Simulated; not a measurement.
# Preparing K2MoO4 (C2/m) as a host crystal, part 2 of 3

Aim: the runs on the perfect crystal K2MoO4 (C2/m) that a defect calculation needs first.

Plane-wave PAW DFT, LDA; relaxation of the host's cell and atoms (the session's first sound run).

So far: Set-up; Host cell relaxation; Primitive cell on a dense mesh.

### Step 4. Self-consistent run

This step: plane-wave PAW DFT, LDA; single point of the defect-free supercell, a test of its k-points.

System of this step: K2MoO4 (C2/m). The cell holds 56 atoms: 16 K, 8 Mo and 32 O. Its edges and angles: a = 9.378 Å, b = 11.077 Å, c = 13.378 Å, α = 43.8°, β = 91.4°, γ = 81.2°.

Input file pristine.sampling/input.yaml:

```yaml
crystal:
  lattice:
    - [-3.1447029296, 5.8721782413, 6.6008372017]
    - [8.8760269365, 0.0, 6.6276682717]
    - [12.0207298661, 5.8721782413, 0.0268310701]
  atoms:
    - { symbol: K, position: [0.1368418994, 0.6268160252, 0.3631581006] }
    - { symbol: K, position: [0.1368418994, 0.6268160252, 0.8631581006] }
    - { symbol: K, position: [0.6368418994, 0.1268160252, 0.3631581006] }
    - { symbol: K, position: [0.6368418994, 0.1268160252, 0.8631581006] }
    - { symbol: K, position: [0.3631581006, 0.8731839748, 0.1368418994] }
    - { symbol: K, position: [0.3631581006, 0.8731839748, 0.6368418994] }
    - { symbol: K, position: [0.8631581006, 0.3731839748, 0.1368418994] }
    - { symbol: K, position: [0.8631581006, 0.3731839748, 0.6368418994] }
    - { symbol: K, position: [0.2041227901, 0.0484896533, 0.2958772099] }
    - { symbol: K, position: [0.2041227901, 0.0484896533, 0.7958772099] }
    - { symbol: K, position: [0.7041227901, 0.5484896533, 0.2958772099] }
    - { symbol: K, position: [0.7041227901, 0.5484896533, 0.7958772099] }
    - { symbol: K, position: [0.2958772099, 0.4515103467, 0.2041227901] }
    - { symbol: K, position: [0.2958772099, 0.4515103467, 0.7041227901] }
    - { symbol: K, position: [0.7958772099, 0.9515103467, 0.2041227901] }
    - { symbol: K, position: [0.7958772099, 0.9515103467, 0.7041227901] }
    - { symbol: Mo, position: [0.4757024841, 0.3006962298, 0.0242975159] }
    - { symbol: Mo, position: [0.4757024841, 0.3006962298, 0.5242975159] }
    - { symbol: Mo, position: [0.9757024841, 0.8006962298, 0.0242975159] }
    - { symbol: Mo, position: [0.9757024841, 0.8006962298, 0.5242975159] }
    - { symbol: Mo, position: [0.0242975159, 0.1993037702, 0.4757024841] }
    - { symbol: Mo, position: [0.0242975159, 0.1993037702, 0.9757024841] }
    - { symbol: Mo, position: [0.5242975159, 0.6993037702, 0.4757024841] }
    - { symbol: Mo, position: [0.5242975159, 0.6993037702, 0.9757024841] }
    - { symbol: O, position: [0.413678246, 0.5165380958, 0.3420915068] }
    - { symbol: O, position: [0.413678246, 0.5165380958, 0.8420915068] }
    - { symbol: O, position: [0.913678246, 0.0165380958, 0.3420915068] }
    - { symbol: O, position: [0.913678246, 0.0165380958, 0.8420915068] }
    - { symbol: O, position: [0.3420915068, 0.7276921514, 0.413678246] }
    - { symbol: O, position: [0.3420915068, 0.7276921514, 0.913678246] }
    - { symbol: O, position: [0.8420915068, 0.2276921514, 0.413678246] }
    - { symbol: O, position: [0.8420915068, 0.2276921514, 0.913678246] }
    - { symbol: O, position: [0.086321754, 0.9834619042, 0.1579084932] }
    - { symbol: O, position: [0.086321754, 0.9834619042, 0.6579084932] }
    - { symbol: O, position: [0.586321754, 0.4834619042, 0.1579084932] }
    - { symbol: O, position: [0.586321754, 0.4834619042, 0.6579084932] }
    - { symbol: O, position: [0.1579084932, 0.7723078486, 0.086321754] }
    - { symbol: O, position: [0.1579084932, 0.7723078486, 0.586321754] }
    - { symbol: O, position: [0.6579084932, 0.2723078486, 0.086321754] }
    - { symbol: O, position: [0.6579084932, 0.2723078486, 0.586321754] }
    - { symbol: O, position: [0.1379533521, 0.2226763681, 0.3620466479] }
    - { symbol: O, position: [0.1379533521, 0.2226763681, 0.8620466479] }
    - { symbol: O, position: [0.6379533521, 0.7226763681, 0.3620466479] }
    - { symbol: O, position: [0.6379533521, 0.7226763681, 0.8620466479] }
    - { symbol: O, position: [0.3620466479, 0.2773236319, 0.1379533521] }
    - { symbol: O, position: [0.3620466479, 0.2773236319, 0.6379533521] }
    - { symbol: O, position: [0.8620466479, 0.7773236319, 0.1379533521] }
    - { symbol: O, position: [0.8620466479, 0.7773236319, 0.6379533521] }
    - { symbol: O, position: [0.4757073229, 0.1412469454, 0.0242926771] }
    - { symbol: O, position: [0.4757073229, 0.1412469454, 0.5242926771] }
    - { symbol: O, position: [0.9757073229, 0.6412469454, 0.0242926771] }
    - { symbol: O, position: [0.9757073229, 0.6412469454, 0.5242926771] }
    - { symbol: O, position: [0.0242926771, 0.3587530546, 0.4757073229] }
    - { symbol: O, position: [0.0242926771, 0.3587530546, 0.9757073229] }
    - { symbol: O, position: [0.5242926771, 0.8587530546, 0.4757073229] }
    - { symbol: O, position: [0.5242926771, 0.8587530546, 0.9757073229] }
basis:
  ecutwfc: 420
  xc_grid: 2
hamiltonian:
  xc: lda
kpoints:
  mp_grid: { grid: [1, 1, 1] }
scf:
  occupations: { method: fermi_dirac, width: 0.01 }
  max_iter: 80
```

Started as:

```bash
> dft run input.yaml --threads 4 --pin off --max-ram 7536MiB --backend cpu --events-out ev --progress --plain --runs-dir out
```

Numbers of over 12 decimals in the logs are rounded to 6 here.

The log of the run:

```text
[...]
Crystal: 56 atoms, lattice volume = 932.869 Å³
Basis set: ecut = 420 eV, 18213 PW (Γ), exchange–correlation on 128×150×180 points (8 copies of the dense FFT grid, shifted against one another)
Bands: 280, of which v1, the nominal top of the filled ones, is band 224 counted from 1 (223 counted from 0)
Symmetry: 16 space group operations
[...]
k-points: 1
[...]
SCF iter   1: F=—  HF=-80489.612172 eV  |F-HF|=—  |Δ(HF+E_count)|=         —  Δρ=1.43e-2  dr2=1.72e0  ethr=1.77e-3  ⟨swp⟩=6.0  Hψ=1142  notcnv=0
[...]
SCF iter   8: F=-80489.186436 eV  HF=-80489.186435 eV  |F-HF|=2.96e-7  |Δ(HF+E_count)|=   2.07e-6  Δρ=6.45e-6  dr2=4.39e-7  ethr=2.08e-10  ⟨swp⟩=2.0  Hψ=488  notcnv=0
SCF 1 converged in 8 iterations: F = -80489.186436 eV  dr2 = 4.39e-7
[...]
SCF converged after 8 iterations
Free energy (F): -80489.186436 eV
[...]
Internal energy: -80489.186436 eV  (E = F + TS)
E sigma→0 (E₀):  -80489.186436 eV
Fermi energy:    6.060204 eV
[...]
```

Elapsed: 4.2 s, on 4 threads of AMD EPYC 7R43, shared host; peak memory 1.1 GiB.

This step gave:

| Quantity | Value |
| --- | --- |
| energy over dense mesh | 6.09e-4 eV/atom |

### Step 5. Defect free supercell relaxed from its symmetric sites

This cell, the one that will hold the defects, is built from the relaxed host. Its coarser k-points can move the atoms a little, so it is relaxed from the symmetric sites, as the reference for the test of stability.

This step: plane-wave PAW DFT, LDA; relaxation of the defect-free supercell from its symmetric sites.

pristine.symmetric/input.yaml, as its differences from pristine.sampling/input.yaml of step 4:

```diff
@@ -72 +72,12 @@
   max_iter: 80
+output:
+  forces: true
+relax:
+  f_tol: 0.01
+  max_steps: 60
+  escape_saddle: false
+checkpoint:
+  write: "../pristine.symmetric.run"
+  compress: false
+  write_wavefunctions: false
+  write_every: 100000
```

The log of the run:

```text
[...]
Crystal: 56 atoms, lattice volume = 932.869 Å³
Basis set: ecut = 420 eV, 18213 PW (Γ), exchange–correlation on 128×150×180 points (8 copies of the dense FFT grid, shifted against one another)
Bands: 280, of which v1, the nominal top of the filled ones, is band 224 counted from 1 (223 counted from 0)
Symmetry: 16 space group operations
[...]
k-points: 1
[...]
SCF iter   1: F=—  HF=-80489.612172 eV  |F-HF|=—  |Δ(HF+E_count)|=         —  Δρ=1.43e-2  dr2=1.72e0  ethr=1.77e-3  ⟨swp⟩=6.0  Hψ=1142  notcnv=0
[...]
SCF iter   8: F=-80489.186436 eV  HF=-80489.186435 eV  |F-HF|=2.98e-7  |Δ(HF+E_count)|=   1.91e-6  Δρ=6.59e-6  dr2=4.50e-7  ethr=5.58e-10  ⟨swp⟩=3.0  Hψ=684  notcnv=0
SCF 1 converged in 8 iterations: F = -80489.186436 eV  dr2 = 4.50e-7
[...]
relax step   1: F+E_penalty+E_count = -80489.18643564 eV  Δ(F+E_penalty+E_count) = +0.000e0 eV  max|allowed force component| = 1.853e-2 eV/Å  Δτ_max = 0.0000 Å  (8 SCF iters, dr2 threshold 2.50e-6 eV, accepted)
[...]
relax step   2: F+E_penalty+E_count = -80489.18667208 eV  Δ(F+E_penalty+E_count) = -2.364e-4 eV  max|allowed force component| = 1.200e-2 eV/Å  Δτ_max = 0.0078 Å  (7 SCF iters, accepted)
SCF iter   1: F=—  HF=-80489.186547 eV  |F-HF|=—  |Δ(HF+E_count)|=         —  Δρ=4.08e-4  dr2=1.17e-3  ethr=1.99e-6  ⟨swp⟩=3.0  Hψ=514  notcnv=0  defer=49
[...]
SCF iter   7: F=-80489.187111 eV  HF=-80489.187111 eV  |F-HF|=8.73e-9  |Δ(HF+E_count)|=   6.44e-8  Δρ=1.32e-6  dr2=1.60e-8  ethr=2.23e-11  ⟨swp⟩=2.0  Hψ=902  notcnv=0
SCF 3 converged in 7 iterations: F = -80489.187111 eV  dr2 = 1.60e-8
relax step   3: F+E_penalty+E_count = -80489.18711124 eV  Δ(F+E_penalty+E_count) = -4.392e-4 eV  max|allowed force component| = 4.271e-3 eV/Å  Δτ_max = 0.0035 Å  (7 SCF iters, accepted)
SCF converged after 7 iterations
Free energy (F): -80489.187111 eV
[...]
Internal energy: -80489.187111 eV  (E = F + TS)
E sigma→0 (E₀):  -80489.187111 eV
Fermi energy:    6.062239 eV
[...]
--- Forces (eV/Å), atoms counted from 1 ---
  atom   1  K      0.00022524    -0.00000000     0.00059429
  atom   2  K      0.00022524    -0.00000000     0.00059429
  atom   3  K      0.00022524    -0.00000000     0.00059429
  atom   4  K      0.00022524    -0.00000000     0.00059429
  atom   5  K     -0.00022524     0.00000000    -0.00059429
  atom   6  K     -0.00022524     0.00000000    -0.00059429
  atom   7  K     -0.00022524     0.00000000    -0.00059429
  atom   8  K     -0.00022524     0.00000000    -0.00059429
  atom   9  K     -0.00303041     0.00000000    -0.00040916
  atom  10  K     -0.00303041     0.00000000    -0.00040916
  atom  11  K     -0.00303041     0.00000000    -0.00040916
  atom  12  K     -0.00303041     0.00000000    -0.00040916
  atom  13  K      0.00303041    -0.00000000     0.00040916
  atom  14  K      0.00303041    -0.00000000     0.00040916
  atom  15  K      0.00303041    -0.00000000     0.00040916
  atom  16  K      0.00303041    -0.00000000     0.00040916
  atom  17  Mo    -0.00349767     0.00000000    -0.00206841
  atom  18  Mo    -0.00349767     0.00000000    -0.00206841
  atom  19  Mo    -0.00349767     0.00000000    -0.00206841
  atom  20  Mo    -0.00349767     0.00000000    -0.00206841
  atom  21  Mo     0.00349767    -0.00000000     0.00206841
  atom  22  Mo     0.00349767    -0.00000000     0.00206841
  atom  23  Mo     0.00349767    -0.00000000     0.00206841
  atom  24  Mo     0.00349767    -0.00000000     0.00206841
  atom  25  O      0.00068623    -0.00007202     0.00110077
  atom  26  O      0.00068623    -0.00007202     0.00110077
  atom  27  O      0.00068623    -0.00007202     0.00110077
  atom  28  O      0.00068623    -0.00007202     0.00110077
  atom  29  O     -0.00068623    -0.00007202    -0.00110077
  atom  30  O     -0.00068623    -0.00007202    -0.00110077
  atom  31  O     -0.00068623    -0.00007202    -0.00110077
  atom  32  O     -0.00068623    -0.00007202    -0.00110077
  atom  33  O     -0.00068623     0.00007202    -0.00110077
  atom  34  O     -0.00068623     0.00007202    -0.00110077
  atom  35  O     -0.00068623     0.00007202    -0.00110077
  atom  36  O     -0.00068623     0.00007202    -0.00110077
  atom  37  O      0.00068623     0.00007202     0.00110077
  atom  38  O      0.00068623     0.00007202     0.00110077
  atom  39  O      0.00068623     0.00007202     0.00110077
  atom  40  O      0.00068623     0.00007202     0.00110077
[...]
atom  45  O      0.00268204    -0.00000000     0.00030432
  atom  46  O      0.00268204    -0.00000000     0.00030432
  atom  47  O      0.00268204    -0.00000000     0.00030432
  atom  48  O      0.00268204    -0.00000000     0.00030432
  atom  49  O      0.00427103    -0.00000000     0.00111308
  atom  50  O      0.00427103    -0.00000000     0.00111308
  atom  51  O      0.00427103    -0.00000000     0.00111308
  atom  52  O      0.00427103    -0.00000000     0.00111308
  atom  53  O     -0.00427103     0.00000000    -0.00111308
  atom  54  O     -0.00427103     0.00000000    -0.00111308
  atom  55  O     -0.00427103     0.00000000    -0.00111308
  atom  56  O     -0.00427103     0.00000000    -0.00111308
  max |Σ_I F_I| component: 2.60e-18 eV/Å
--- Relaxed structure (3 steps of the walk, 3 accepted, 0 SCFs on fresh bases) ---
  F+E_penalty+E_count = -80489.18711124 eV   max|allowed force component| = 4.271e-3 eV/Å
  atoms:
    - { symbol: K, position: [0.136694, 0.627141, 0.363306] }
    - { symbol: K, position: [0.136694, 0.627141, 0.863306] }
    - { symbol: K, position: [0.636694, 0.127141, 0.363306] }
    - { symbol: K, position: [0.636694, 0.127141, 0.863306] }
    - { symbol: K, position: [0.363306, 0.872859, 0.136694] }
    - { symbol: K, position: [0.363306, 0.872859, 0.636694] }
    - { symbol: K, position: [0.863306, 0.372859, 0.136694] }
    - { symbol: K, position: [0.863306, 0.372859, 0.636694] }
    - { symbol: K, position: [0.204229, 0.048551, 0.295771] }
    - { symbol: K, position: [0.204229, 0.048551, 0.795771] }
    - { symbol: K, position: [0.704229, 0.548551, 0.295771] }
    - { symbol: K, position: [0.704229, 0.548551, 0.795771] }
    - { symbol: K, position: [0.295771, 0.451449, 0.204229] }
    - { symbol: K, position: [0.295771, 0.451449, 0.704229] }
    - { symbol: K, position: [0.795771, 0.951449, 0.204229] }
    - { symbol: K, position: [0.795771, 0.951449, 0.704229] }
    - { symbol: Mo, position: [0.475661, 0.300732, 0.024339] }
    - { symbol: Mo, position: [0.475661, 0.300732, 0.524339] }
    - { symbol: Mo, position: [0.975661, 0.800732, 0.024339] }
    - { symbol: Mo, position: [0.975661, 0.800732, 0.524339] }
    - { symbol: Mo, position: [0.024339, 0.199268, 0.475661] }
    - { symbol: Mo, position: [0.024339, 0.199268, 0.975661] }
    - { symbol: Mo, position: [0.524339, 0.699268, 0.475661] }
    - { symbol: Mo, position: [0.524339, 0.699268, 0.975661] }
    - { symbol: O, position: [0.413729, 0.516366, 0.342012] }
    - { symbol: O, position: [0.413729, 0.516366, 0.842012] }
    - { symbol: O, position: [0.913729, 0.016366, 0.342012] }
    - { symbol: O, position: [0.913729, 0.016366, 0.842012] }
    - { symbol: O, position: [0.342012, 0.727893, 0.413729] }
    - { symbol: O, position: [0.342012, 0.727893, 0.913729] }
    - { symbol: O, position: [0.842012, 0.227893, 0.413729] }
    - { symbol: O, position: [0.842012, 0.227893, 0.913729] }
    - { symbol: O, position: [0.086271, 0.983634, 0.157988] }
    - { symbol: O, position: [0.086271, 0.983634, 0.657988] }
    - { symbol: O, position: [0.586271, 0.483634, 0.157988] }
    - { symbol: O, position: [0.586271, 0.483634, 0.657988] }
    - { symbol: O, position: [0.157988, 0.772107, 0.086271] }
    - { symbol: O, position: [0.157988, 0.772107, 0.586271] }
    - { symbol: O, position: [0.657988, 0.272107, 0.086271] }
    - { symbol: O, position: [0.657988, 0.272107, 0.586271] }
    - { symbol: O, position: [0.137946, 0.222448, 0.362054] }
    - { symbol: O, position: [0.137946, 0.222448, 0.862054] }
    - { symbol: O, position: [0.637946, 0.722448, 0.362054] }
    - { symbol: O, position: [0.637946, 0.722448, 0.862054] }
    - { symbol: O, position: [0.362054, 0.277552, 0.137946] }
    - { symbol: O, position: [0.362054, 0.277552, 0.637946] }
    - { symbol: O, position: [0.862054, 0.777552, 0.137946] }
    - { symbol: O, position: [0.862054, 0.777552, 0.637946] }
    - { symbol: O, position: [0.475308, 0.141051, 0.024692] }
    - { symbol: O, position: [0.475308, 0.141051, 0.524692] }
    - { symbol: O, position: [0.975308, 0.641051, 0.024692] }
    - { symbol: O, position: [0.975308, 0.641051, 0.524692] }
    - { symbol: O, position: [0.024692, 0.358949, 0.475308] }
    - { symbol: O, position: [0.024692, 0.358949, 0.975308] }
    - { symbol: O, position: [0.524692, 0.858949, 0.475308] }
    - { symbol: O, position: [0.524692, 0.858949, 0.975308] }
```

It took 14 s on 4 threads; peak memory 1.1 GiB; 50 s of CPU time.

The steps of the relaxation:

| step | energy less that of the first step (eV) | largest force component (eV/Å) |
| --- | --- | --- |
| 1 | 0.0000 | 0.0185 |
| 2 | -0.0002 | 0.0120 |
| 3 | -0.0007 | 0.0043 |

The run keeps the 16 symmetry operations that it works with, so distortions that break them were not tested.

First to last step the energy falls by 0.001 eV; the largest move, 0.006 Å, is that of O56 and 7 other atoms alike.

(Continued in part 3 of 3.)

[Logs are printed without paths, hosts, clocks, repeated set-up lines and the standing remarks that a program may print on its own settings, such as how far it seeks lower states.]

[Hosts, paths, dates, database ids (printed as entryN), source tags and the programs' standing remarks are cut or masked in the printed files.]

[Runs of the host that timed out are not shown.]

[For some hosts the program warned that the k-mesh of the response run may be too coarse for force constants and the static dielectric constant; such warnings are not always shown.]
